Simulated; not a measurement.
# The vacancy V_Si in Si (Fd-3m) at charge +2, part 2 of 2

Wanted: the geometry of V_Si at charge +2 in Si (Fd-3m), and the states that it brings. We take a cell of 54 host atoms with 1 Si taken out.

Plane-wave PAW DFT, PBEsol; relaxation and single points of a defect supercell at fixed charge in a uniform background.

So far: Starting point; Relaxation, PBEsol.

**3. Single point**

Level of this step: plane-wave PAW DFT, PBEsol; single point of a charged defect supercell on the structure relaxed with PBEsol.

Defect states can disperse in a cell of this size, so the energy is taken again at a 2×2×2 shifted mesh, on the relaxed structure. This run also reports how far each state near the gap is spread.

The sampling is now a 2×2×2 shifted mesh.

The input, qp2.point/input.yaml:

```yaml
crystal:
  checkpoint: "../qp2.relax.run"
  host: checkpoint
total_charge: 2
basis:
  ecutwfc: 420
  xc_grid: 2
hamiltonian:
  xc: pbesol
kpoints:
  mp_grid: { grid: [2, 2, 2], shift: [0.5, 0.5, 0.5] }
scf:
  occupations: { method: fermi_dirac, width: 0.01 }
  max_iter: 60
output:
  forces: true
  eigenvalues: true
  charged_corrections:
    epsilon: 13.29
    static_epsilon: 13.29
    defect_position: [0.5, 0.5, 0.5]
  eigenstates: { localisation: true }
  populations: true
  band_densities: [{ bands: [v1, v1] }, { bands: [c1, c1] }]
  write_density: true
  write_potential: true
  volumetric_format: npy
checkpoint:
  read: "../qp2.relax.run"
  write: "../qp2.point.run"
  compress: false
  write_wavefunctions: false
  write_every: 100000
```

Started as:

```
$ dft run input.yaml --threads 4 --pin off --max-ram 6594MiB --backend cpu --events-out ev --progress --plain --runs-dir out
```

Numbers of over 12 decimals in the logs are rounded to 6 here.

Log:

```text
[...]
crystal.checkpoint: the structure is that of <dir>, a `relax` run, at its step 5: its result, under pbesol at a charge of 2 e; 53 atoms read, 0 with a starting moment; crystal.structure_sha256 for this input is
[...]
Crystal: 53 atoms, lattice volume = 1082.920 Å³
Basis set: ecut = 420 eV, 21187 PW (Γ), exchange–correlation on 160×160×160 points (8 copies of the dense FFT grid, shifted against one another)
Bands: 158, of which v1, the nominal top of the filled ones, is band 105 counted from 1 (104 counted from 0)
Symmetry: 1 space group operations
[...]
k-points: 4 of 8 (time reversal used)
[...]
SCF iter   8: F=-32947.290040 eV  HF=-32947.290040 eV  |F-HF|=3.39e-8  |Δ(HF+E_count)|=   4.98e-8  Δρ=1.13e-6  dr2=5.98e-8  ethr=4.76e-11  ⟨swp⟩=13.5  Hψ=4331  notcnv=0
SCF 1 converged in 8 iterations: F = -32947.290040 eV  dr2 = 5.98e-8
[...]
SCF converged after 8 iterations
Free energy (F): -32947.290040 eV
[...]
Internal energy: -32947.290038 eV  (E = F + TS)
E sigma→0 (E₀):  -32947.290039 eV
Entropy (-TS):   -0.000002 eV (-0.000 meV/atom)
Fermi energy:    5.735499 eV
[...]
--- Forces (eV/Å), atoms counted from 1 ---
  atom   1  Si     0.01647314     0.01314804     0.01756370
  atom   2  Si     0.00179138     0.00766943     0.00290236
  [... 6 atoms left out ...]
  atom   9  Si    -0.05094347     0.09000781     0.08735356
  atom  10  Si    -0.12640529    -0.03090600    -0.03264432
  [... 10 atoms left out ...]
  atom  21  Si     0.09125732    -0.04725086     0.08992488
  atom  22  Si    -0.02926031    -0.13301611    -0.02998586
  [... 2 atoms left out ...]
  atom  25  Si     0.09566900     0.08580562    -0.05223370
  atom  26  Si    -0.03665396    -0.03421534    -0.12726146
  atom  27  Si    -0.13286603    -0.13681388    -0.11702699
  [... 3 atoms left out ...]
  atom  31  Si     0.04994632    -0.06927520     0.05923381
  [... 7 atoms left out ...]
  atom  39  Si    -0.06344356     0.04928564     0.05182224
  [... 3 atoms left out ...]
  atom  43  Si    -0.07023441     0.05906489     0.05572658
  [... 10 atoms left out ...]
  max |Σ_I F_I| component: 2.01e-5 eV/Å
--- Charged-cell corrections in eV (Makov–Payne, q = +2.000 e, ε = 13.290) ---
[...]
E_corr1          = +0.609487  (monopole, q²α_M/2εL)
[...]
--- Band table (eV) ---
[...]
[... further k-points left out ...]
--- Löwdin populations: 53 sites ---
  site symbol       q [e]
     0     Si      3.9400
     1     Si      3.9336
  [... 6 atoms left out ...]
     8     Si      3.8585
     9     Si      3.9318
  [... 10 atoms left out ...]
    20     Si      3.8587
    21     Si      3.9319
  [... 2 atoms left out ...]
    24     Si      3.8583
    25     Si      3.9318
    26     Si      3.8791
  [... 3 atoms left out ...]
    30     Si      3.9330
  [... 7 atoms left out ...]
    38     Si      3.9329
  [... 3 atoms left out ...]
    42     Si      3.9330
  [... 10 atoms left out ...]
  spilling = 0.009246 (of n_electrons = 210.000000)
--- Band densities, each state counted as filled ---
  window                                       electrons  max residual (eV)  cut levels
  bands: [v1, v1]                               2.000000             3.5e-9           1
  bands: [c1, c1]                               2.000000             2.6e-4           0
```

It took 44 s on 4 threads of Arm Neoverse V2, shared host; peak memory 3.4 GiB.

Reading the cycles: dr2 is the Hartree energy of the density residual (eV), the measure of convergence; HF is the Harris–Foulkes estimate of the energy, which meets the free energy F at convergence.

Under PBEsol at a 2×2×2 shifted mesh the largest force component on this structure is 0.14 eV/Å, so it isn't at rest in these settings.

From eigenstates.tsv, first k-point; energies on the run's zero. The participation number counts the atoms that a state is spread over, of 53; bands count from 0.

| spin | band | energy (eV) | occupation | participation | largest share on | share |
| --- | --- | --- | --- | --- | --- | --- |
| both | 99 | 4.968 | 2.00 | 43.5 | Si1 | 0.04 |
| both | 100 | 4.969 | 2.00 | 46.1 | Si12 | 0.03 |
| both | 101 | 5.107 | 2.00 | 46.1 | Si7 | 0.04 |
| both | 102 | 5.107 | 2.00 | 46.1 | Si3 | 0.04 |
| both | 103 | 5.615 | 2.00 | 43.5 | Si1 | 0.04 |
| both | 104 | 5.615 | 2.00 | 43.5 | Si1 | 0.04 |
| both | 105 | 6.310 | 0.00 | 7.6 | Si27 | 0.34 |
| both | 106 | 6.659 | 0.00 | 19.2 | Si21 | 0.18 |
| both | 107 | 6.660 | 0.00 | 19.2 | Si25 | 0.16 |
| both | 108 | 6.891 | 0.00 | 50.3 | Si27 | 0.03 |
| both | 109 | 6.949 | 0.00 | 37.3 | Si21 | 0.07 |

Under PBEsol at the first k-point of a 2×2×2 shifted mesh, the highest filled state is spread over 44 of 53 atoms, and the lowest empty one, 0.69 eV above it, is spread over 8 of 53 atoms.

Löwdin populations of the atoms near the centre, and their excess over far atoms of the same element, which can also hold differences between inequivalent host sites (the log counts sites from 0):

| atom | distance from the centre (Å) | electrons | excess |
| --- | --- | --- | --- |
| Si21 | 2.59 | 3.859 | -0.071 |
| Si25 | 2.59 | 3.858 | -0.071 |
| Si9 | 2.59 | 3.859 | -0.071 |
| Si27 | 2.59 | 3.879 | -0.050 |
| Si39 | 3.85 | 3.933 | 0.003 |
| Si26 | 3.85 | 3.932 | 0.002 |
| Si22 | 3.85 | 3.932 | 0.002 |
| Si43 | 3.85 | 3.933 | 0.003 |

Smooth density of the highest filled band in the ac plane at fractional y = 0.500, through the centre, with atoms of Si within 0.45 Å of it.

Ten steps, logarithmic in the rise over the least value, from '0' (0.01 × 1e-3 Å⁻³) to '9' (7.70 × 1e-3 Å⁻³), each cell a mean:
```
65543468888765312466776654346666
77765345789998631235788886534457
78876433468999854333578997644346
67776554346789865554357887655434
34565666533566656665334566667653
22346788753223446887521235789864
32345789875322346787642124689976
43345678987532245777754222468886
65555567888653234567776543346777
77776544688764322345778776543456
77887643467654210123577887653235
56776554455553200012456776554213
24455676544332100112234445666531
22346899864211122333322235799864
42236899975311234555543225799986
64324689997543345677765323689987
87642468998875445678887643467888
99875225789998754457898875434678
99997531468999864334688887542468
78887654236889865555567887554346
56666676533567656676555666566544
33346899863234456887544445678753
22235899975322346787542224678864
43234689987542235677654322467775
```
Columns run along a (11.5 Å), rows up along c (11.5 Å). Atoms in or near the plane, at fractional coordinates: Si at (0.17, 0.17), Si at (0.17, 0.50), Si at (0.17, 0.84), Si at (0.50, 0.17), Si at (0.50, 0.84), Si at (0.84, 0.17), Si at (0.84, 0.50), Si at (0.83, 0.83).

Smooth density of the lowest empty band in the ac plane at fractional y = 0.500, through the centre, with atoms of Si within 0.45 Å of it.

Ten steps, logarithmic in the rise over the least value, from '_' (0.01 × 1e-2 Å⁻³) to '@' (3.73 × 1e-2 Å⁻³), each cell a mean:
```
**++==--......::----::....::==++++******++==..____....::==++**##
******++--::::--------::..::==**######**++==--..__....::::==++**
++******==::------------::::--++######**++==--::..__..::::::--==
--==++++==::::----::::::::..::::==******==--::....____..::::::::
..::==++++--::::::::......::------======--::..__________........
..::--==++++--::----::....::--==++++++====--::..______....______
__::--++++++----++++++--::::--++**++++++++++==--::..__..::::..__
....--++++++====**####**++====++######++++++++==--::::--------::
==----==++**====##@@@@%%##++++++##%%%%%%**++++++==----==++++++++
****++==++**++==##@@@@@@%%**++++**%%@@@@%%**++++++==++**********
######**++++++==++%%@@@@%%##**++++**%%%%%%%%**++++==++######****
++**####++--======++##%%%%##****++++**######**++++==::++####**++
--==**##**--::------++**************++++++++++======::::==**++==
::::--==++==::::--------==++****####****++==----::::::..::--==--
____..::::::..::----::::--==++**##%%%%%%##++==::......::::::....
____________..::------::::--==**##@@@@@@%%##++--::....::----::..
..__________..::--====----::--==**%%@@@@@@%%**++--..::--------::
::..______....::::--------------==++**##%%##**++--::::----------
......____..::::::::::::::::::--============----::::::------::::
____________........____::--------++****++++======--::::--::....
________..______________::==++**++==++++++++++++++++========::..
..______________________..--++######**==============++++****++--
--::..________....________..--++######++--::::--------++******++
++--::..______..::....____..::==++**##**==::__......::==++******
```
Columns run along a (11.5 Å), rows up along c (11.5 Å). Atoms in or near the plane, at fractional coordinates: Si at (0.17, 0.17), Si at (0.17, 0.50), Si at (0.17, 0.84), Si at (0.50, 0.17), Si at (0.50, 0.84), Si at (0.84, 0.17), Si at (0.84, 0.50), Si at (0.83, 0.83).

Electrostatic potential energy in the ac plane at fractional y = 0.500, through the centre, with atoms of Si within 0.45 Å of it. With pseudopotentials it is smooth inside the atoms' cores, unlike the true potential.

Ten even steps from '_' (-52 eV) to '@' (10 eV), each cell a mean:
```
@@@@@@@@@@@@%%######%%@@@@@@@@@@@@%%######%%@@@@@@@@@@@@%%####%%
%%%%%%####%%%%%%##**##%%%%%%####%%%%%%##**%%%%%%%%##%%%%%%##**##
%%%%##==::::++%%%%%%%%%%%%**--..--##%%%%%%%%%%%%**::::++##%%%%%%
@@@@%%++______++%%@@@@@@@@##::____::##%%@@@@@@%%**..____--##@@@@
@@@@@@##==____::##@@@@@@@@%%**::__..++%%@@@@@@@@%%++..__..**%%@@
@@@@@@@@%%**++++##@@@@@@@@@@@@##++++**%%@@@@@@@@@@%%##++++##%%@@
@@@@@@@@@@@@%%%%%%@@@@@@@@@@@@@@@@%%%%%%@@@@@@@@@@@@@@%%%%%%@@@@
@@@@@@@@@@@@%%%%%%@@@@@@@@@@@@@@@@@@%%%%%%@@@@@@@@@@@@@@%%%%%%@@
@@@@@@@@@@@@%%####%%@@@@@@@@@@@@@@@@%%####%%@@@@@@@@@@@@%%####%%
%%%%%%%%##%%%%%%####%%@@@@@@@@@@@@@@%%%%##%%%%%%%%##%%%%%%##**##
%%%%##++::--**%%%%%%%%@@@@@@@@@@@@@@@@@@%%%%%%%%**--::++##%%%%%%
@@@@%%==____..++%%@@@@@@@@@@@@@@@@@@@@@@@@@@@@%%**..____--##@@@@
@@@@@@##--____::##@@@@@@@@@@@@@@@@@@@@@@@@@@@@@@%%++..__..++%%@@
@@@@@@@@%%++==++##@@@@@@@@@@@@@@@@@@@@@@@@@@@@@@@@%%**====**%%@@
@@@@@@@@@@@@%%%%%%@@@@@@@@@@@@@@@@@@@@@@@@@@@@@@@@@@@@%%%%%%@@@@
@@@@@@@@@@@@@@%%%%%%@@@@@@@@@@@@@@@@@@@@@@@@@@@@@@@@@@@@%%%%%%@@
@@@@@@@@@@@@%%######%%@@@@@@@@@@@@@@%%%%%%@@@@@@@@@@@@@@%%####%%
%%%%%%####%%%%%%##**##%%%%%%####%%%%%%####%%%%%%%%####%%%%##**##
%%%%##==::--**%%%%%%%%%%%%**--::==##%%%%##%%%%%%**::::==##%%%%%%
@@@@%%==____..++%%@@@@@@@@##::____::##%%%%%%@@%%**..____--##@@@@
@@@@@@##--____--##@@@@@@@@%%**::__..++%%@@@@@@@@%%++..__..++%%@@
@@@@@@@@%%**==++##@@@@@@@@@@@@##++++**%%@@@@@@@@@@%%##++++##%%@@
@@@@@@@@@@@@%%%%%%@@@@@@@@@@@@@@%%%%%%@@@@@@@@@@@@@@@@%%%%%%@@@@
@@@@@@@@@@@@@@%%%%%%@@@@@@@@@@@@@@%%%%%%@@@@@@@@@@@@@@@@%%%%%%@@
```
Columns run along a (11.5 Å; values clipped at the 3rd and 97th percentile), rows up along c (11.5 Å). Atoms in or near the plane, at fractional coordinates: Si at (0.17, 0.17), Si at (0.17, 0.50), Si at (0.17, 0.84), Si at (0.50, 0.17), Si at (0.50, 0.84), Si at (0.84, 0.17), Si at (0.84, 0.50), Si at (0.83, 0.83).

From the caveats of place-levels on the PBEsol run of this state at a 2×2×2 shifted mesh, each cut to its opening words:

- charge +2: how wide its charge is, is not read beside other atoms or cores, and a band state would take no correction
- charge +2: a band-filling correction moves a carrier to the host's band edge, which changes its energy by -0.026 eV
- charge +2: its alignment with the host at atomic sites is doubtful: the mean over the far sites moves by -0.1730 eV from their farther parts to their nearer, more than [...]

**4. Results**

* charge: +2
* total moment: none, the run has no spin polarisation
* energy gained in the first finished relaxation of this state as set up: 1.38 eV, from the randomly displaced start
* largest displacement from the ideal sites: 0.24 Å
* atoms nearest to the centre: Si 2.59, Si 2.59, Si 2.59, Si 2.59, Si 3.85, Si 3.85, Si 3.85, Si 3.85, Si 3.85, Si 3.85, Si 3.85, Si 3.85, Si 3.85, Si 3.85 Å
* highest filled state at the first k-point: spread over 44 of 53 atoms
* lowest empty state at the first k-point: 0.69 eV above it, spread over 8 of 53 atoms

**Reading.** At charge +2 the cell relaxes by 1.38 eV from its start (a figure that depends in part on that start) in its first finished relaxation; after the last one (PBEsol) atoms stand up to 0.24 Å from the ideal sites; at the first k-point the highest filled state is spread over 44 of 53 atoms and the lowest empty one lies 0.69 eV above it. place-levels (PBEsol) holds charge +2 at 0 μB (lowest) and 2 μB (0.59 eV over the lowest), and puts (+2/+1) at 0.00 eV (with band filling) above the valence top, with a gap of 0.46 eV. The energy fell by 1.376 eV from the randomly displaced start; against the sites as typed, Si27 ends farthest off, by 0.24 Å, once the mean shift is taken out. Under PBEsol at a 2×2×2 shifted mesh, the place-levels run that reads this state adds a band-filling term of -0.03 eV, which it does where it finds carriers beyond a band edge of the host. Limits: PBEsol makes the gap too small and tends to spread out bound carriers; force components of up to 0.14 eV/Å remain in a run at the final settings.

[Logs are printed without paths, hosts, clocks, repeated set-up lines and the standing remarks that a program may print on its own settings, such as how far it seeks lower states.]

[Hosts, paths, dates, database ids (printed as entryN), source tags and the programs' standing remarks are cut or masked in the printed files.]

[A defect's name tells the site on which it was built; relaxed atoms can leave that site.]

[For some hosts the program warned that the k-mesh of the response run may be too coarse for force constants and the static dielectric constant; such warnings are not shown here.]
